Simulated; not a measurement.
## BP (F-43m): optical mode 1 T2, doublet against strain, fitted and tested on a withheld row

System: BP (F-43m), 1 B and 1 P in the cell. From the study “BP (F-43m) under biaxial strain in the (111) plane”.

Method: DFT PBE, scalar-relativistic, plane waves, PAW; PAW set soft_1. Settings shared by all rows: cutoff 420 eV. These are harmonic frequencies at zero temperature: anharmonic shifts, linewidths and thermal expansion are left out. Only the zone centre was solved, so an instability at another wavevector cannot show here.

Without the LO-TO term; optical modes are counted from below at rest and tracked from member to member by their patterns, and modes that stay within 0.3 cm⁻¹ of each other stand once; labels, where given, are those at rest; the edges not held and the atoms are relaxed in each cell.

Results; the value marked ? is withheld:

```csv
strain (%),"optical mode 1 T2, doublet (cm⁻¹)"
-4,873.0
-3,855.3
-2,837.1
-1,818.5
0,799.6
1,?
2,761.2
3,741.8
4,722.4
```

What optical mode 1 T2, doublet should the row at strain = 1 % hold? Fit a suitable law to the other rows.

**Law.** A mode that keeps its pattern shifts smoothly with strain, linearly at first; a cubic holds the slope and its change. In symbols, ω = c0 + c1 x + c2 x² + c3 x³, x in %, with optical mode 1 T2, doublet in cm⁻¹.

**Fit.** Least squares on 8 rows gives c0 = 799.615, c1 = -19.027, c2 = -0.11924 and c3 = 0.012601.

| strain (%) | computed | fit | computed − fit |
| --- | --- | --- | --- |
| -4 | 873.0 | 873.01 | -0.01 |
| -3 | 855.3 | 855.28 | 0.02 |
| -2 | 837.1 | 837.09 | 0.01 |
| -1 | 818.5 | 818.51 | -0.01 |
| 0 | 799.6 | 799.62 | -0.01 |
| 2 | 761.2 | 761.18 | 0.02 |
| 3 | 741.8 | 741.80 | 0.00 |
| 4 | 722.4 | 722.41 | -0.01 |

At zero strain the mode shifts by -19 cm⁻¹, or -2.38 %, for each percent of strain.

**Prediction.** At strain = 1 % the law predicts 780.48 cm⁻¹. The computed value is 780.5 cm⁻¹, within one unit of its last digit of the prediction. The row lies between fitted rows, so this is an interpolation. The miss is of the size of the rounding of the printed values.

Wall times in the study that this comes from, which may hold more runs than are used here (PBE, BP, 2 atoms, cutoff 420 eV), all on 4 threads of Arm Neoverse V2, shared host:

| run | k-mesh | runs | wall time |
| --- | --- | --- | --- |
| cell relaxation | 10×10×10 | 1 | 1.5 s |
| cell relaxation | 12×12×12 | 9 | 1.2 to 6 s each |
| DFPT phonons | 12×12×12 | 9 | 9.9 to 14 s each |

[Logs are printed without paths, hosts, clocks, repeated set-up lines and the standing remarks that a program may print on its own settings, such as how far it seeks lower states.]

[Hosts, paths, dates, database ids (printed as entryN), source tags and the programs' standing remarks are cut or masked in the printed files.]
